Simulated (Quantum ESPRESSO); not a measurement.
# Energy-loss spectra of AgI at finite momentum

What would EELS show for AgI at finite q? The cell comes from an older database entry, whose edges can differ from later determinations, mostly by under a per cent.

Program: Quantum ESPRESSO 7.5. Level of theory: DFT, PBE, plane waves with norm-conserving potentials (PseudoDojo), scalar-relativistic, Liouville-Lanczos linear response at finite momentum transfer. Results are calculated unless marked as measured.

The database entry behind the starting cell differs from later determinations by our own check (about 0.3 % short), so it need not match the best structure at ambient conditions.

## (1) The structure

It takes space group F-43m (No. 216, cubic). Conventional cell: a = 6.473 Å, b = 6.473 Å, c = 6.473 Å, α = 90.00°, β = 90.00°, γ = 90.00°. I has 4 Ag at 2.80 Å nearest. Ag has 4 I at 2.80 Å nearest. Farther neighbours and most contacts between anions are not listed.

## (2) Ground state

First the ground state: is it a metal or has it a gap?

This step: DFT, PBE, plane waves with norm-conserving potentials (PseudoDojo), scalar-relativistic, ground state (Quantum ESPRESSO 7.5).

Contents of scf.in:

```
&control
  calculation = 'scf'
  prefix = 'x'
  outdir = './tmp'
  pseudo_dir = './'
  verbosity = 'high'
/
&system
  ibrav = 0
  nat = 2
  ntyp = 2
  ecutwfc = 90
  occupations = 'smearing'
  smearing = 'fd'
  degauss = 0.003675
  nbnd = 17
/
&electrons
  conv_thr = 1e-09
  electron_maxstep = 100
/
ATOMIC_SPECIES
  I 1.0 I.upf
  Ag 1.0 Ag.upf
CELL_PARAMETERS angstrom
  0.000000000000 3.236500000000 3.236500000000
  3.236500000000 0.000000000000 3.236500000000
  3.236500000000 3.236500000000 0.000000000000
ATOMIC_POSITIONS crystal
  I 0.750000000000 0.750000000000 0.750000000000
  Ag 0.000000000000 0.000000000000 0.000000000000
K_POINTS automatic
  6 6 6 0 0 0
```

The run is started by

```sh
> mpirun -n 4 pw.x -nk 4 -in scf.in
```

The log of the run:

```text
for quantum simulation of materials; please cite

     using ibrav=0 with symmetry is DISCOURAGED, use correct ibrav instead

     G-vector sticks info
     --------------------
     sticks:   dense  smooth     PW     G-vecs:    dense   smooth      PW
     Sum        1867    1867    517                52873    52873    7991

     Using Slab Decomposition

     bravais-lattice index     =            0
     lattice parameter (alat)  =       8.6495  a.u.
[...]
hartree contribution      =     124.30800866 Ry
     xc contribution           =     -54.32467881 Ry
     ewald contribution        =    -171.11467248 Ry

     convergence has been achieved in   8 iterations

     XML data file, charge density, pseudopotentials, collected wavefunctions

                                        0.00s GPU  (     131 calls)

=------------------------------------------------------------------------------=
   JOB DONE.
=------------------------------------------------------------------------------=
[key lines of the parts left out:]
!    total energy              =    -335.94954192 Ry
the Fermi energy is     6.4765 ev
```

Wall time 8.1 s (4 MPI ranks of Arm Neoverse V2, shared host); peak memory 0.1 GiB.

This step gave:

- total energy: -335.9 Ry
- gap on the k-mesh: 1.339 eV
- direct gap on the mesh: 1.339 eV

There is a gap, 1.34 eV on this mesh (points off the mesh can give less).

## (3) Ground state with the final occupations

The ground state once more, with the occupations that the first run showed to fit.

scf.in: that of step 2 with these lines changed.

```diff
@@ -12,6 +12,3 @@
   ecutwfc = 90
-  occupations = 'smearing'
-  smearing = 'fd'
-  degauss = 0.003675
-  nbnd = 17
+  occupations = 'fixed'
 /
```

The run is started by

```sh
> mpirun -n 4 pw.x -nk 4 -in scf.in
```

The log of the run:

```text
[banner, memory and clock lines left out]

     using ibrav=0 with symmetry is DISCOURAGED, use correct ibrav instead

     G-vector sticks info

     bravais-lattice index     =            0
     lattice parameter (alat)  =       8.6495  a.u.
     unit-cell volume          =     457.5657 (a.u.)^3
     number of atoms/cell      =            2
     number of atomic types    =            2
     number of electrons       =        26.00
     number of Kohn-Sham states=           13
[...]
!    total energy              =    -335.94954192 Ry
     estimated scf accuracy    <          5.3E-12 Ry

     The total energy is the sum of the following terms:
     one-electron contribution =    -234.81846671 Ry
     hartree contribution      =     124.30830847 Ry
     xc contribution           =     -54.32471120 Ry
     ewald contribution        =    -171.11467248 Ry

     convergence has been achieved in  10 iterations

     XML data file, charge density, pseudopotentials, collected wavefunctions

                                        0.00s GPU  (     160 calls)
```

Run time: 8.1 s. Hardware: 4 MPI ranks; peak memory 0.1 GiB; 32 s of CPU time.

## (4) Loss function, TDDFT

The inverse dielectric function at finite momentum is what electrons and inelastic X-rays measure.

This step: DFT, PBE, plane waves with norm-conserving potentials (PseudoDojo), scalar-relativistic, Liouville-Lanczos linear response at finite momentum transfer (Quantum ESPRESSO 7.5).

Contents of eels.in:

```
&lr_input
  prefix = 'x'
  outdir = './tmp'
  restart = .false.
/
&lr_control
  calculator = 'lanczos'
  itermax = 300
  q1 = 0.21854
  q2 = 0.0
  q3 = 0.0
  approximation = 'TDDFT'
  pseudo_hermitian = .true.
/
```

Contents of spectrum.in:

```
&lr_input
  prefix = 'x'
  outdir = './tmp'
  eels = .true.
  itermax0 = 300
  itermax = 20000
  extrapolation = 'osc'
  epsil = 0.02205
  units = 1
  start = 0.0
  end = 40
  increment = 0.08
/
```

The run is started by

```sh
> mpirun -n 4 turbo_eels.x -nk 4 -in eels.in
> turbo_spectrum.x -in spectrum.in
```

The log of the run:

```text
[banner, memory and clock lines left out]

     IMPORTANT: XC functional enforced from input :
     Exchange-correlation= PBE
                           (   1   4   3   4   0   0   0)
     Any further DFT definition will be discarded

     G-vector sticks info

     I. Timrov, N. Vast, R. Gebauer, and S. Baroni,
     Electron energy loss and inelastic x-ray scattering cross sections
     from time-dependent density-functional perturbation theory
     Phys. Rev. B 88, 064301 (2013); ibid. 91, 139901 (2015).

     I. Timrov, N. Vast, R. Gebauer, and S. Baroni,
     to time-dependent density-functional perturbation theory
     Comp. Phys. Commun. 196, 460 (2015).

     O. Motornyi, N. Vast, I. Timrov, O. Baseggio, S. Baroni, and A. Dal Corso
     Electron energy loss spectroscopy of bulk gold with ultrasoft
     pseudopotentials and the Liouville-Lanczos method
     Phys. Rev. B  102, 035156 (2020).

     Using the TDDFT approximation

     Transferred momentum: q = (   0.21854   0.00000   0.00000  ) in units 2*pi/a

     G-vector sticks info

     bravais-lattice index     =            0
     lattice parameter (alat)  =       8.6495  a.u.
     unit-cell volume          =     457.5657 (a.u.)^3
     number of atoms/cell      =            2
     number of atomic types    =            2
     number of electrons       =        26.00
     number of Kohn-Sham states=           13
     kinetic-energy cutoff     =      90.0000  Ry
     charge density cutoff     =     360.0000  Ry
     Exchange-correlation= PBE
                           (   1   4   3   4   0   0   0)

     celldm(1)=   8.649470  celldm(2)=   0.000000  celldm(3)=   0.000000
     celldm(4)=   0.000000  celldm(5)=   0.000000  celldm(6)=   0.000000

     crystal axes: (cart. coord. in units of alat)
               a(1) = (   0.000000   0.707107   0.707107 )
               a(2) = (   0.707107   0.000000   0.707107 )
               a(3) = (   0.707107   0.707107   0.000000 )

     reciprocal axes: (cart. coord. in units 2 pi/alat)
               b(1) = ( -0.707107  0.707107  0.707107 )
               b(2) = (  0.707107 -0.707107  0.707107 )
               b(3) = (  0.707107  0.707107 -0.707107 )

     ./I.upf
     Pseudo is Norm-conserving + core correction, Zval =  7.0
     Generated using ONCVPSP code by D. R. Hamann
     Using radial grid of 1196 points,  6 beta functions with:
                l(1) =   0
                l(2) =   0
                l(3) =   1
                l(4) =   1
                l(5) =   2
                l(6) =   2

     ./Ag.upf
     Pseudo is Norm-conserving + core correction, Zval = 19.0
     Generated using ONCVPSP code by D. R. Hamann
     Using radial grid of 1538 points,  6 beta functions with:
                l(1) =   0
                l(2) =   0
                l(3) =   1
                l(4) =   1
                l(5) =   2
                l(6) =   2

     atomic species   valence    mass     pseudopotential
     I                 7.00     1.00000     I ( 1.00)
     Ag               19.00     1.00000     Ag( 1.00)

     24 Sym. Ops. (no inversion) found

   Cartesian axes

     site n.     atom                  positions (alat units)
         1        I      tau(   1) = (   1.0606602   1.0606602   1.0606602  )
         2        Ag     tau(   2) = (   0.0000000   0.0000000   0.0000000  )

     number of k points=   150

     Number of k-points >= 100: set verbosity='high' to print them.

     Dense  grid:    52873 G-vectors     FFT dimensions: (  54,  54,  54)

     The potential is recalculated from file :

     Starting wfcs are   14 atomic wfcs

     Band Structure Calculation
     Davidson diagonalization with overlap

     ethr =  1.00E-11,  avg # of iterations = 12.2

     End of band structure calculation

     Number of k-points >= 100: set verbosity='high' to print the bands.

     highest occupied level (ev):     5.7768

     XML data file, pseudopotentials, collected wavefunctions

     bravais-lattice index     =            0
     lattice parameter (a_0)   =       8.6495  a.u.
     unit-cell volume          =     457.5657 (a.u.)^3
     number of atoms/cell      =            2
     number of atomic types    =            2
     kinetic-energy cut-off    =      90.0000  Ry
     charge density cut-off    =     360.0000  Ry
     Exchange-correlation= PBE
                           (   1   4   3   4   0   0   0)

     celldm(1)=    8.64947  celldm(2)=    0.00000  celldm(3)=    0.00000
     celldm(4)=    0.00000  celldm(5)=    0.00000  celldm(6)=    0.00000

     crystal axes: (cart. coord. in units of a_0)
               a(1) = (  0.0000  0.7071  0.7071 )
               a(2) = (  0.7071  0.0000  0.7071 )
               a(3) = (  0.7071  0.7071  0.0000 )

     reciprocal axes: (cart. coord. in units 2 pi/a_0)
               b(1) = ( -0.7071  0.7071  0.7071 )
               b(2) = (  0.7071 -0.7071  0.7071 )
               b(3) = (  0.7071  0.7071 -0.7071 )

     Atoms inside the unit cell:

   Cartesian axes

     site n.  atom      mass           positions (a_0 units)
        1     I       1.0000   tau( 1) = (    1.06066    1.06066    1.06066  )
        2     Ag      1.0000   tau( 2) = (    0.00000    0.00000    0.00000  )

      4 Sym.Ops. (no q -> -q+G )

                                    s                        frac. trans.

      isym =  1     identity

 cryst.   s( 1) = (     1          0          0      )
                  (     0          1          0      )
                  (     0          0          1      )

 cart.    s( 1) = (  1.0000000 -0.0000000  0.0000000 )
                  ( -0.0000000  1.0000000  0.0000000 )
                  ( -0.0000000  0.0000000  1.0000000 )

 cryst.   s( 2) = (    -1          0          0      )
                  (    -1          0          1      )
                  (    -1          1          0      )

 cart.    s( 2) = (  1.0000000  0.0000000 -0.0000000 )
                  ( -0.0000000 -1.0000000 -0.0000000 )
                  ( -0.0000000 -0.0000000 -1.0000000 )

 cryst.   s( 3) = (    -1          0          0      )
                  (    -1          1          0      )
                  (    -1          0          1      )

 cart.    s( 3) = (  1.0000000 -0.0000000  0.0000000 )
                  ( -0.0000000 -0.0000000 -1.0000000 )
                  ( -0.0000000 -1.0000000 -0.0000000 )

 cryst.   s( 4) = (     1          0          0      )
                  (     0          0          1      )
                  (     0          1          0      )

 cart.    s( 4) = (  1.0000000  0.0000000 -0.0000000 )
                  ( -0.0000000  0.0000000  1.0000000 )
                  ( -0.0000000  1.0000000  0.0000000 )

     G cutoff =  682.2157  (  52873 G-vectors)     FFT grid: ( 54, 54, 54)
     number of k points=   150
                       cart. coord. in units 2pi/a_0
        k(    1) = (   0.0000000   0.0000000   0.0000000), wk =   0.0092593
        k(    2) = (   0.2185400   0.0000000   0.0000000), wk =   0.0000000
        k(    3) = (   0.1178511   0.1178511  -0.1178511), wk =   0.0185185
        k(    4) = (   0.3363911   0.1178511  -0.1178511), wk =   0.0000000
        k(    5) = (   0.2357023   0.2357023  -0.2357023), wk =   0.0185185
        k(    6) = (   0.4542423   0.2357023  -0.2357023), wk =   0.0000000
        k(    7) = (  -0.3535534  -0.3535534   0.3535534), wk =   0.0185185
        k(    8) = (  -0.1350134  -0.3535534   0.3535534), wk =   0.0000000
        k(    9) = (   0.2357023   0.0000000  -0.0000000), wk =   0.0092593
        k(   10) = (   0.4542423   0.0000000  -0.0000000), wk =   0.0000000
        k(   11) = (   0.3535534   0.1178511  -0.1178511), wk =   0.0185185
        k(   12) = (   0.5720934   0.1178511  -0.1178511), wk =   0.0000000
        k(   13) = (  -0.2357023  -0.4714045   0.4714045), wk =   0.0185185
        k(   14) = (  -0.0171623  -0.4714045   0.4714045), wk =   0.0000000
        k(   15) = (  -0.1178511  -0.3535534   0.3535534), wk =   0.0185185
        k(   16) = (   0.1006889  -0.3535534   0.3535534), wk =   0.0000000
[...]
k(  143) = (   0.1178511  -0.3535534  -0.5892557), wk =   0.0370370
        k(  144) = (   0.3363911  -0.3535534  -0.5892557), wk =   0.0000000
        k(  145) = (   0.2357023  -0.0000000  -0.7071068), wk =   0.0185185
        k(  146) = (   0.4542423  -0.0000000  -0.7071068), wk =   0.0000000
        k(  147) = (  -0.2357023   0.0000000   0.7071068), wk =   0.0185185
        k(  148) = (  -0.0171623   0.0000000   0.7071068), wk =   0.0000000
        k(  149) = (   0.0000000  -0.7071068   0.2357023), wk =   0.0370370
        k(  150) = (   0.2185400  -0.7071068   0.2357023), wk =   0.0000000

     ./I.upf
     Pseudo is Norm-conserving + core correction, Zval =  7.0
     Generated using ONCVPSP code by D. R. Hamann
     Using radial grid of 1196 points,  6 beta functions with:
                l(1) =   0
                l(2) =   0
                l(3) =   1
                l(4) =   1
                l(5) =   2
                l(6) =   2

     ./Ag.upf
     Pseudo is Norm-conserving + core correction, Zval = 19.0
     Generated using ONCVPSP code by D. R. Hamann
     Using radial grid of 1538 points,  6 beta functions with:
                l(1) =   0
                l(2) =   0
                l(3) =   1
                l(4) =   1
                l(5) =   2
                l(6) =   2

     LANCZOS LINEAR-RESPONSE SPECTRUM CALCULATION

     Using the pseudo-Hermitian Lanczos algorithm

     Number of Lanczos iterations =    300

     Lanczos iteration:      1
     alpha(00000001)=  0.000000
     beta (00000001)=  0.593377
     gamma(00000001)=  0.593377
     z1=       1  0.000000000000000E+00  0.000000000000000E+00

     Lanczos iteration:      2
     alpha(00000002)=  0.000000
     beta (00000002)=  7.700121
     gamma(00000002)=  7.700121
     z1=       1  0.770606804696853E-01 -0.832636509757790E-17

     Lanczos iteration:      3
     alpha(00000003)=  0.000000
     beta (00000003)= 23.151420
     gamma(00000003)= 23.151420
     z1=       1  0.000000000000000E+00  0.000000000000000E+00

     Lanczos iteration:      4
     alpha(00000004)=  0.000000
     beta (00000004)= 37.247276
     gamma(00000004)= 37.247276
     z1=       1 -0.478978422489866E-01  0.432590537744249E-14

     Lanczos iteration:      5
     alpha(00000005)=  0.000000
     beta (00000005)= 51.195255
     gamma(00000005)= 51.195255
     z1=       1  0.000000000000000E+00  0.000000000000000E+00

     Lanczos iteration:      6
     alpha(00000006)=  0.000000
     beta (00000006)= 52.185915
     gamma(00000006)= 52.185915
     z1=       1  0.469885833938292E-01 -0.719358796288444E-14

     Lanczos iteration:      7
     alpha(00000007)=  0.000000
     beta (00000007)= 39.047335
     gamma(00000007)= 39.047335
     z1=       1  0.000000000000000E+00  0.000000000000000E+00

     Lanczos iteration:      8
     alpha(00000008)=  0.000000
     beta (00000008)= 43.245511
     gamma(00000008)= 43.245511
     z1=       1 -0.424270383180550E-01  0.121917347788124E-13

     Lanczos iteration:      9
     alpha(00000009)=  0.000000
     beta (00000009)= 49.109102
     gamma(00000009)= 49.109102
     z1=       1  0.000000000000000E+00  0.000000000000000E+00

     Lanczos iteration:     10
     alpha(00000010)=  0.000000
     beta (00000010)= 50.911707
     gamma(00000010)= 50.911707
     z1=       1  0.409248457940278E-01 -0.164118313945223E-13

[... 280 further cycles ...]
     Lanczos iteration:    291
     alpha(00000291)=  0.000000
     beta (00000291)= 48.032488
     gamma(00000291)= 48.032488
     z1=       1  0.000000000000000E+00  0.000000000000000E+00

     Lanczos iteration:    292
     alpha(00000292)=  0.000000
     beta (00000292)= 48.352393
     gamma(00000292)= 48.352393
     z1=       1 -0.826049377935802E-02 -0.289766456068965E-13

     Lanczos iteration:    293
     alpha(00000293)=  0.000000
     beta (00000293)= 47.774815
     gamma(00000293)= 47.774815
     z1=       1  0.000000000000000E+00  0.000000000000000E+00

     Lanczos iteration:    294
     alpha(00000294)=  0.000000
     beta (00000294)= 48.425978
     gamma(00000294)= 48.425978
     z1=       1  0.814941838318948E-02  0.287923799419684E-13

     Lanczos iteration:    295
     alpha(00000295)=  0.000000
     beta (00000295)= 47.877764
     gamma(00000295)= 47.877764
     z1=       1  0.000000000000000E+00  0.000000000000000E+00

     Lanczos iteration:    296
     alpha(00000296)=  0.000000
     beta (00000296)= 48.358285
     gamma(00000296)= 48.358285
     z1=       1 -0.806844019471982E-02 -0.286968901061762E-13

     Lanczos iteration:    297
     alpha(00000297)=  0.000000
     beta (00000297)= 47.931303
     gamma(00000297)= 47.931303
     z1=       1  0.000000000000000E+00  0.000000000000000E+00

     Lanczos iteration:    298
     alpha(00000298)=  0.000000
     beta (00000298)= 48.259722
     gamma(00000298)= 48.259722
     z1=       1  0.801353254478577E-02  0.286783028151816E-13

     Lanczos iteration:    299
     alpha(00000299)=  0.000000
     beta (00000299)= 47.946261
     gamma(00000299)= 47.946261
     z1=       1  0.000000000000000E+00  0.000000000000000E+00

     Lanczos iteration:    300
     alpha(00000300)=  0.000000
     beta (00000300)= 48.429052
     gamma(00000300)= 48.429052
     z1=       1 -0.793364538921144E-02 -0.285529249983291E-13
     End of Lanczos iterations

     Finished linear response calculation...

                                        0.00s GPU  (     150 calls)
                                        0.00s GPU  (    2850 calls)

     US routines

     EELS routines
                                        0.00s GPU  (     150 calls)
```

The job ended after 8 min (4 MPI ranks; peak memory 0.38 GiB; 32 min of CPU time).

Numbers from this step:

* f-sum rule violated by: 54.42 %
* centre of weight of the strongest loss peak in the window: 17.07 eV

(Continued in part 2 of 2.)

[Machine, clock, banner and «Message from routine» lines are left out of the logs.]

[Logs are printed without paths, hosts, clocks, repeated set-up lines and the standing remarks that a program may print on its own settings, such as how far it seeks lower states.]

[Hosts, paths, dates, database ids (printed as entryN), source tags and the programs' standing remarks are cut or masked in the printed files.]
